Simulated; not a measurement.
## Glassy 67SiO2-33BaO (mol %) (131 atoms): where an added charge goes

Does an extra electron or hole in glassy 67SiO2-33BaO (mol %) (131 atoms) stay spread out, or do the atoms trap it?

Method: Kohn-Sham DFT, RPBE, PAW (set soft_2), plane waves.

**1. Starting point**

The cell holds 131 atoms: 33 Si, 16 Ba and 82 O. Its edges and angles: a = 12.713 Å, b = 12.713 Å, c = 12.713 Å, α = 90.0°, β = 90.0°, γ = 90.0°. 131 atoms (33 Si, 16 Ba, 82 O) placed at random at 3.48 g/cm³, melted at 4000 K for 10 ps at fixed volume with the Morse and Coulomb pair potential with partial charges (Pedone, Malavasi, Menziani, Cormack and Segre, J. Phys. Chem. B 110, 11780 (2006)). Quenched from 4000 K to 300 K at 50 K/ps and fixed volume, held 10 ps at zero pressure, then minimised at fixed cell.

Limits known from the start: The quench rate of 50 K/ps is orders of magnitude faster than experiment, which tends to freeze in extra defects. The starting topology of bonds comes from the classical model, and needn't be the one that DFT or experiment would give. The Brillouin zone is sampled at Γ only, in a cell whose shortest periodic width is 13 Å. No spin–orbit coupling is included, so levels derived from the heavy atoms are approximate.

**2. Single point at the start**

The forces at the start show how far the geometry lies from a minimum of this functional.

input.yaml

```yaml
crystal:
  lattice:
    - [12.71338, 0.0, 0.0]
    - [0.0, 12.71338, 0.0]
    - [0.0, 0.0, 12.71338]
  atoms:
    - { symbol: Si, position: [0.67203, 0.29873, 0.71087] }
    - { symbol: Si, position: [0.19271, 0.08804, 0.99375] }
    - { symbol: Si, position: [0.4733, 0.22008, 0.56967] }
    - { symbol: Si, position: [0.85672, 0.83238, 0.35186] }
    - { symbol: Si, position: [0.48032, 0.10079, 0.97141] }
    - { symbol: Si, position: [0.78712, 0.45154, 0.46458] }
    - { symbol: Si, position: [0.45631, 0.85217, 0.48543] }
    - { symbol: Si, position: [0.0203, 0.9409, 0.10388] }
    - { symbol: Si, position: [0.66278, 0.52421, 0.81867] }
    - { symbol: Si, position: [0.01571, 0.37406, 0.76419] }
    - { symbol: Si, position: [0.22397, 0.50856, 0.79119] }
    - { symbol: Si, position: [0.65709, 0.08279, 0.81192] }
    - { symbol: Si, position: [0.47495, 0.00651, 0.67938] }
    - { symbol: Si, position: [0.85571, 0.22145, 0.16692] }
    - { symbol: Si, position: [0.96245, 0.55623, 0.59784] }
    - { symbol: Si, position: [0.72014, 0.75892, 0.80053] }
    - { symbol: Si, position: [0.09593, 0.93666, 0.67581] }
    - { symbol: Si, position: [0.08406, 0.53689, 0.23842] }
    - { symbol: Si, position: [0.93157, 0.05404, 0.31371] }
    - { symbol: Si, position: [0.56586, 0.28558, 0.12373] }
    - { symbol: Si, position: [0.8407, 0.46664, 0.22569] }
    - { symbol: Si, position: [0.40528, 0.61793, 0.44832] }
    - { symbol: Si, position: [0.14206, 0.13476, 0.4202] }
    - { symbol: Si, position: [0.43101, 0.92213, 0.13891] }
    - { symbol: Si, position: [0.81932, 0.22577, 0.53727] }
    - { symbol: Si, position: [0.96111, 0.74389, 0.76845] }
    - { symbol: Si, position: [0.20258, 0.37819, 0.38775] }
    - { symbol: Si, position: [0.08488, 0.78306, 0.27191] }
    - { symbol: Si, position: [0.29508, 0.928, 0.82572] }
    - { symbol: Si, position: [0.66792, 0.49857, 0.05742] }
    - { symbol: Si, position: [0.32174, 0.42447, 0.58325] }
    - { symbol: Si, position: [0.03615, 0.16102, 0.62894] }
    [... 93 atom lines left out ...]
    - { symbol: O, position: [0.35403, 0.89076, 0.41953] }
    - { symbol: O, position: [0.67086, 0.45301, 0.50325] }
    - { symbol: O, position: [0.97064, 0.21601, 0.11862] }
    - { symbol: O, position: [0.407, 0.96538, 0.77652] }
    - { symbol: O, position: [0.12968, 0.16454, 0.91622] }
    - { symbol: O, position: [0.65848, 0.21075, 0.80345] }
kpoints:
  mp_grid: { grid: [1, 1, 1] }
hamiltonian:
  xc: rpbe
scf:
  occupations: { method: fermi_dirac, width: 0.05 }
output:
  forces: true
```

Run with:

```sh
$ dft run input.yaml --threads 4 --pin off --max-ram 15872MiB --backend cpu --events-out ev --progress --plain --runs-dir out
```

Numbers of over 12 decimals in the logs are rounded to 6 here.

The program printed:

```text
[...]
Pseudopotentials: kind: paw
Pseudopotential: Si, paw, valence charge 4, recommended cutoff 420 eV (normal), Si.paw
Pseudopotential: Ba, paw, valence charge 10, recommended cutoff 420 eV (normal), Ba.paw
Pseudopotential: O, paw, valence charge 6, recommended cutoff 420 eV (normal), O.paw
[...]
Crystal: 131 atoms, lattice volume = 2054.864 Å³
Basis set: ecut = 420 eV, 40243 PW (Γ), exchange–correlation on 180×180×180 points (8 copies of the dense FFT grid, shifted against one another)
Bands: 523, of which v1, the nominal top of the filled ones, is band 392 counted from 1 (391 counted from 0)
Symmetry: 1 space group operations
Space group: P1 (ITA 1), of the structure as read, at distance tolerance 1.3e-4 Å
k-points: 1
[...]
Initial density: superposition of atomic densities (neutral atoms: chi_scale 0, normalization atom), corrected by the library's trained network
Initial wavefunctions: pseudopotential atomic-orbital guess
[...]
SCF iter   1: F=—  HF=-163260.999052 eV  |F-HF|=—  |Δ(HF+E_count)|=         —  Δρ=4.18e-3  dr2=4.58e-1  ethr=1.77e-3  ⟨swp⟩=6.0  Hψ=2468  notcnv=0  defer=102
preconditioner: auto → Resta (q_TF=auto, 2.324 Å⁻¹)  ε∞=3.3  [insulator: Δε(μ)=3.243 eV  Ē_g=14.677 eV  σ=0.050 eV  W_gap=1.00  n_scr=460 (ndim 8)  ℏωp=22.5 eV  f_vac=0.114  D(μ)=0.00/eV (n_scr^D=0)  ε∞_Penn≈3.3]
SCF iter   2: F=—  HF=-163260.941070 eV  |F-HF|=—  |Δ(HF+E_count)|=   5.80e-2  Δρ=2.20e-3  dr2=7.38e-2  ethr=5.85e-5  ⟨swp⟩=2.0  Hψ=933  notcnv=0  defer=124
SCF iter   3: F=—  HF=-163260.942062 eV  |F-HF|=—  |Δ(HF+E_count)|=   9.92e-4  Δρ=9.01e-4  dr2=2.41e-2  ethr=9.42e-6  ⟨swp⟩=2.0  Hψ=723  notcnv=0  defer=55
automatic band count: iteration 3 solves 454 bands in place of 523: the levels show a gap, and the empty bands left out lie too high to hold charge; the band table lists the bands solved (type scf.n_extra_bands for more)
SCF iter   4: F=—  HF=-163260.942717 eV  |F-HF|=—  |Δ(HF+E_count)|=   6.55e-4  Δρ=2.82e-4  dr2=1.74e-3  ethr=3.08e-6  ⟨swp⟩=2.0  Hψ=712  notcnv=0  defer=55
SCF iter   5: F=—  HF=-163260.943112 eV  |F-HF|=—  |Δ(HF+E_count)|=   3.95e-4  Δρ=1.39e-4  dr2=3.92e-4  ethr=2.22e-7  ⟨swp⟩=2.0  Hψ=759  notcnv=0  defer=55
[...]
SCF iter   9: F=—  HF=-163260.944159 eV  |F-HF|=—  |Δ(HF+E_count)|=   1.39e-6  Δρ=3.46e-6  dr2=2.05e-7  ethr=9.22e-11  ⟨swp⟩=2.0  Hψ=759  notcnv=0  defer=55
SCF iter  10: F=-163260.944159 eV  HF=-163260.944159 eV  |F-HF|=1.94e-8  |Δ(HF+E_count)|=   6.73e-8  Δρ=9.05e-7  dr2=1.71e-8  ethr=1.28e-11  ⟨swp⟩=4.0  Hψ=1477  notcnv=0
SCF 1 converged in 10 iterations: F = -163260.944159 eV  dr2 = 1.71e-8
[...]
SCF converged after 10 iterations
Free energy (F): -163260.944159 eV
Harris-Foulkes:  -163260.944159 eV  (|F-HF|=1.94e-8)
Internal energy: -163260.944159 eV  (E = F + TS)
E sigma→0 (E₀):  -163260.944159 eV
Fermi energy:    7.177523 eV
--- Per-component energies (eV) ---
[...]
Σ components = -163260.944159   (vs F -163260.944159, Δ=0.00e0)
--- Forces (eV/Å), atoms counted from 1 ---
  atom   1  Si    -0.54554007    -1.76182336    -0.89713880
  atom   2  Si    -0.36282775    -0.38874681    -0.28479756
  atom   3  Si     0.79922482     0.23791064     1.05817234
  atom   4  Si     0.58604668     0.51602733    -1.56890009
[...]
atom 131  O     -0.10264252     1.01040785     1.05011292
  max |Σ_I F_I| component: 3.81e-5 eV/Å
```

Elapsed: 26 s, on 4 threads of Arm Neoverse V2, shared host; peak memory 3 GiB.

The column dr2 measures how far the density is from self-consistency, as an energy; F and HF (Harris–Foulkes) agree once it is small.

The r.m.s. force at the start is 1.0 eV/Å.

**3. Relaxation**

With the cell held, the atoms are moved downhill towards a nearby minimum.

input.yaml

```yaml
crystal:
  lattice:
    - [12.71338, 0.0, 0.0]
    - [0.0, 12.71338, 0.0]
    - [0.0, 0.0, 12.71338]
  atoms:
    [... the 131 atom lines of step 2 ...]
kpoints:
  mp_grid: { grid: [1, 1, 1] }
hamiltonian:
  xc: rpbe
scf:
  occupations: { method: fermi_dirac, width: 0.05 }
output:
  forces: true
relax:
  f_tol: 0.05
  max_steps: 120
```

The program printed:

```text
[...]
Crystal: 131 atoms, lattice volume = 2054.864 Å³
Basis set: ecut = 420 eV, 40243 PW (Γ), exchange–correlation on 180×180×180 points (8 copies of the dense FFT grid, shifted against one another)
Bands: 523, of which v1, the nominal top of the filled ones, is band 392 counted from 1 (391 counted from 0)
Symmetry: 1 space group operations
[...]
k-points: 1
[...]
SCF iter   1: F=—  HF=-163260.999050 eV  |F-HF|=—  |Δ(HF+E_count)|=         —  Δρ=4.18e-3  dr2=4.58e-1  ethr=1.77e-3  ⟨swp⟩=6.0  Hψ=2468  notcnv=0  defer=102
[...]
SCF iter   7: F=-163260.944153 eV  HF=-163260.944155 eV  |F-HF|=2.36e-6  |Δ(HF+E_count)|=   3.65e-5  Δρ=2.42e-5  dr2=9.97e-6  ethr=4.13e-9  ⟨swp⟩=4.0  Hψ=1482  notcnv=0
SCF 1 converged in 7 iterations: F = -163260.944153 eV  dr2 = 9.97e-6
[...]
relax step   1: F+E_penalty+E_count = -163260.94415307 eV  Δ(F+E_penalty+E_count) = +0.000e0 eV  max|allowed force component| = 3.293e0 eV/Å  Δτ_max = 0.0000 Å  (7 SCF iters, dr2 threshold 6.25e-5 eV, accepted)
[...]
relax step   2: F+E_penalty+E_count = -163265.85238667 eV  Δ(F+E_penalty+E_count) = -4.908e0 eV  max|allowed force component| = 1.566e0 eV/Å  Δτ_max = 0.1962 Å  (6 SCF iters, dr2 threshold 1.00e-4 eV, accepted)
[...]
relax step   3: F+E_penalty+E_count = -163268.11383930 eV  Δ(F+E_penalty+E_count) = -2.261e0 eV  max|allowed force component| = 1.035e0 eV/Å  Δτ_max = 0.1945 Å  (8 SCF iters, dr2 threshold 1.00e-4 eV, accepted)
relax step   4: F+E_penalty+E_count = -163269.05046976 eV  Δ(F+E_penalty+E_count) = -9.366e-1 eV  max|allowed force component| = 4.591e-1 eV/Å  Δτ_max = 0.2000 Å  (7 SCF iters, dr2 threshold 1.00e-4 eV, accepted)
relax step   5: F+E_penalty+E_count = -163269.48204679 eV  Δ(F+E_penalty+E_count) = -4.316e-1 eV  max|allowed force component| = 3.032e-1 eV/Å  Δτ_max = 0.2000 Å  (7 SCF iters, dr2 threshold 4.15e-5 eV, accepted)
relax step   6: F+E_penalty+E_count = -163269.66953897 eV  Δ(F+E_penalty+E_count) = -1.875e-1 eV  max|allowed force component| = 2.523e-1 eV/Å  Δτ_max = 0.2000 Å  (7 SCF iters, dr2 threshold 1.81e-5 eV, accepted)
relax step   7: F+E_penalty+E_count = -163269.70820309 eV  Δ(F+E_penalty+E_count) = -3.866e-2 eV  max|allowed force component| = 2.862e-1 eV/Å  Δτ_max = 0.2000 Å  (7 SCF iters, dr2 threshold 2.78e-5 eV, accepted)
relax step   8: F+E_penalty+E_count = -163269.75214675 eV  Δ(F+E_penalty+E_count) = -4.394e-2 eV  max|allowed force component| = 1.058e-1 eV/Å  Δτ_max = 0.1506 Å  (6 SCF iters, dr2 threshold 5.67e-5 eV, accepted)
relax step   9: F+E_penalty+E_count = -163269.68316256 eV  Δ(F+E_penalty+E_count) = +6.898e-2 eV  max|allowed force component| = 4.242e-1 eV/Å  Δτ_max = 0.1930 Å  (10 SCF iters, rejected (line search))
relax step  10: F+E_penalty+E_count = -163269.76750065 eV  Δ(F+E_penalty+E_count) = -1.535e-2 eV  max|allowed force component| = 2.185e-1 eV/Å  Δτ_max = 0.0881 Å  (10 SCF iters, accepted)
relax step  11: F+E_penalty+E_count = -163269.77013563 eV  Δ(F+E_penalty+E_count) = -2.635e-3 eV  max|allowed force component| = 1.161e-1 eV/Å  Δτ_max = 0.1000 Å  (7 SCF iters, dr2 threshold 6.53e-6 eV, accepted)
relax step  12: F+E_penalty+E_count = -163269.77898087 eV  Δ(F+E_penalty+E_count) = -8.845e-3 eV  max|allowed force component| = 3.315e-2 eV/Å  Δτ_max = 0.0835 Å  (7 SCF iters, dr2 threshold 3.81e-6 eV, accepted)
[...]
relax step  13: F+E_penalty+E_count = -163269.77898133 eV  Δ(F+E_penalty+E_count) = -4.571e-7 eV  max|allowed force component| = 3.314e-2 eV/Å  Δτ_max = 0.0000 Å  (4 SCF iters, accepted)
SCF converged after 4 iterations
Free energy (F): -163269.778981 eV
[...]
Internal energy: -163269.778981 eV  (E = F + TS)
E sigma→0 (E₀):  -163269.778981 eV
Fermi energy:    7.022208 eV
[...]
--- Forces (eV/Å), atoms counted from 1 ---
  atom   1  Si     0.00445880    -0.03148111     0.01391437
  atom   2  Si    -0.01211538    -0.00368308     0.00090265
  atom   3  Si     0.00466953    -0.00153255     0.00539270
  atom   4  Si     0.00160468     0.01742431    -0.01418537
  atom   5  Si    -0.00907814    -0.01531722    -0.00973362
  atom   6  Si    -0.00542540    -0.00293981    -0.00901790
  atom   7  Si    -0.00167521     0.02096891    -0.00880979
  atom   8  Si     0.01428381     0.00812851    -0.01038584
  atom   9  Si     0.00610390    -0.00767723     0.00591551
  atom  10  Si     0.00996975    -0.01524038     0.00333558
  atom  11  Si    -0.00108141     0.00199741    -0.00067172
  atom  12  Si     0.00378646    -0.02673632     0.02229863
  atom  13  Si     0.01326465    -0.00383589     0.01350285
  atom  14  Si     0.01147029     0.01029895     0.00250642
[...]
atom 130  O     -0.00542831    -0.00780682    -0.00204909
  atom 131  O      0.00463738     0.02535033    -0.01905316
  max |Σ_I F_I| component: 1.66e-5 eV/Å
--- Relaxed structure (13 steps of the walk, 12 accepted, 0 SCFs on fresh bases) ---
  F+E_penalty+E_count = -163269.77898133 eV   max|allowed force component| = 3.314e-2 eV/Å
  atoms:
    - { symbol: Si, position: [0.665329, 0.301048, 0.719629] }
    - { symbol: Si, position: [0.178674, 0.080975, 0.990213] }
    - { symbol: Si, position: [0.474942, 0.219085, 0.571485] }
    - { symbol: Si, position: [0.845874, 0.835541, 0.344558] }
[...]
- { symbol: O, position: [0.644164, 0.214752, 0.814068] }
```

Elapsed: 4.4 min, on 4 threads; peak memory 3 GiB; 17 min of CPU time.

The relaxation converged after 13 steps, 8.83 eV below its start, with a largest force component of 0.033 eV/Å.

(Continued in part 2 of 4.)

[Logs are printed without paths, hosts, clocks, repeated set-up lines and the standing remarks that a program may print on its own settings, such as how far it seeks lower states.]

[Hosts, paths, dates, database ids (printed as entryN), source tags and the programs' standing remarks are cut or masked in the printed files.]
